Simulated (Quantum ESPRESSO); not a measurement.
# MgS (Niningerite): vibrational entropy S against temperature, fitted and tested on a withheld row

System: MgS (Niningerite), 1 Mg and 1 S in the cell, space group Fm-3m. Cell as run: a = 3.629, b = 3.629, c = 3.629 Å, angles 60.0, 60.0, 60.0°, 2 atoms. From the study “MgS (Niningerite): from the cell to the phonon bands”.

Method: DFT LDA, scalar-relativistic, plane waves, PseudoDojo norm-conserving pseudopotentials (Quantum ESPRESSO 7.5). Settings shared by all rows: cutoff 84 Ry, 8×8×8 k-mesh, fixed occupations, 4×4×4 q-mesh, acoustic sum rule “simple”, DOS mesh 15×15×15. These are harmonic frequencies at zero temperature: anharmonic shifts and linewidths and thermal expansion are left out.

Harmonic thermodynamic functions per atom, summed over the density of states scaled to three modes an atom; melting is ignored.

Results; the value marked ? is withheld:

```tsv
temperature (K)	vibrational entropy S (J/mol-atom/K)
0	0.00
50	0.83
100	5.39
200	16.39
300	25.00
400	31.61
500	36.91
600	41.31
700	45.06
800	48.33
900	51.23
1000	?
```

Q: What vibrational entropy S should the row at temperature = 1000 K hold? Fit a suitable law to the other rows.

**Law.** At high temperature the harmonic entropy is S = 3R [ln(T/θ₀) + 1] + b/T², with kθ₀ the geometric mean of ħω, so S − 3R ln T is a straight line in 1/T² (3R = 24.943 J/(mol K), T in K). Only rows from 300 K up are used. In symbols, S − 3R ln T = c0 + c1 (10⁴/T²), with vibrational entropy S in J/mol-atom/K.

**Fit.** Least squares on 7 rows: the means are 0.0413953 for 10⁴/T² and -118.095 for S − 3R ln T; the sums about the means are Sxx = 0.00744136 and Sxy = 0.0884436. So c1 = Sxy/Sxx = 11.8854 and c0 = -118.095 − c1 × 0.0413953 = -118.587.

```tsv
temperature (K)	10⁴/T²	S − 3R ln T	computed	fit	computed − fit
300	0.11111	-117.2717	25.00	25.005	-0.005
400	0.0625	-117.8375	31.61	31.603	0.007
500	0.04	-118.1035	36.91	36.902	0.008
600	0.027778	-118.2512	41.31	41.304	0.006
700	0.020408	-118.3462	45.06	45.062	-0.002
800	0.015625	-118.4069	48.33	48.336	-0.006
900	0.012346	-118.4449	51.23	51.235	-0.005
```

The intercept is 3R (1 − ln θ₀), so θ₀ = exp(1 − c0/3R) = 316 K, or 219 cm⁻¹.

**Prediction.** At temperature = 1000 K, 10⁴/T² = 0.01, the fit gives S − 3R ln T = -118.4681, so the law predicts 53.835 J/mol-atom/K. The computed value is 53.83 J/mol-atom/K, within one unit of its last digit of the prediction. The row lies beyond the fitted rows, so this is an extrapolation.

Wall times in the study that this comes from, which may hold more runs than are used here (LDA, MgS, 2 atoms, k-mesh 8×8×8, cutoff 84 Ry), on shared hosts:

| program | run | q-mesh | hardware | wall time |
| --- | --- | --- | --- | --- |
| Quantum ESPRESSO's pw.x | SCF | – | 4 MPI ranks of Intel Xeon Platinum 8559C (Emerald Rapids) | 5.4 s |
| Quantum ESPRESSO's ph.x | phonons by linear response | 4×4×4 | 4 MPI ranks of Intel Xeon Platinum 8559C (Emerald Rapids) | 27 min |
| Quantum ESPRESSO's matdyn.x | phonon density of states | 4×4×4 | 1 thread of Intel Xeon Platinum 8559C (Emerald Rapids) | 4.2 s |

Each time is that of one step. Some steps read the files of earlier runs, which need not all be listed here.

[Host names and launcher messages were left out of these logs when they were recorded.]

[Logs are printed without paths, hosts, clocks, repeated set-up lines and the standing remarks that a program may print on its own settings, such as how far it seeks lower states.]

[Hosts, paths, dates, database ids (printed as entryN), source tags and the programs' standing remarks are cut or masked in the printed files.]
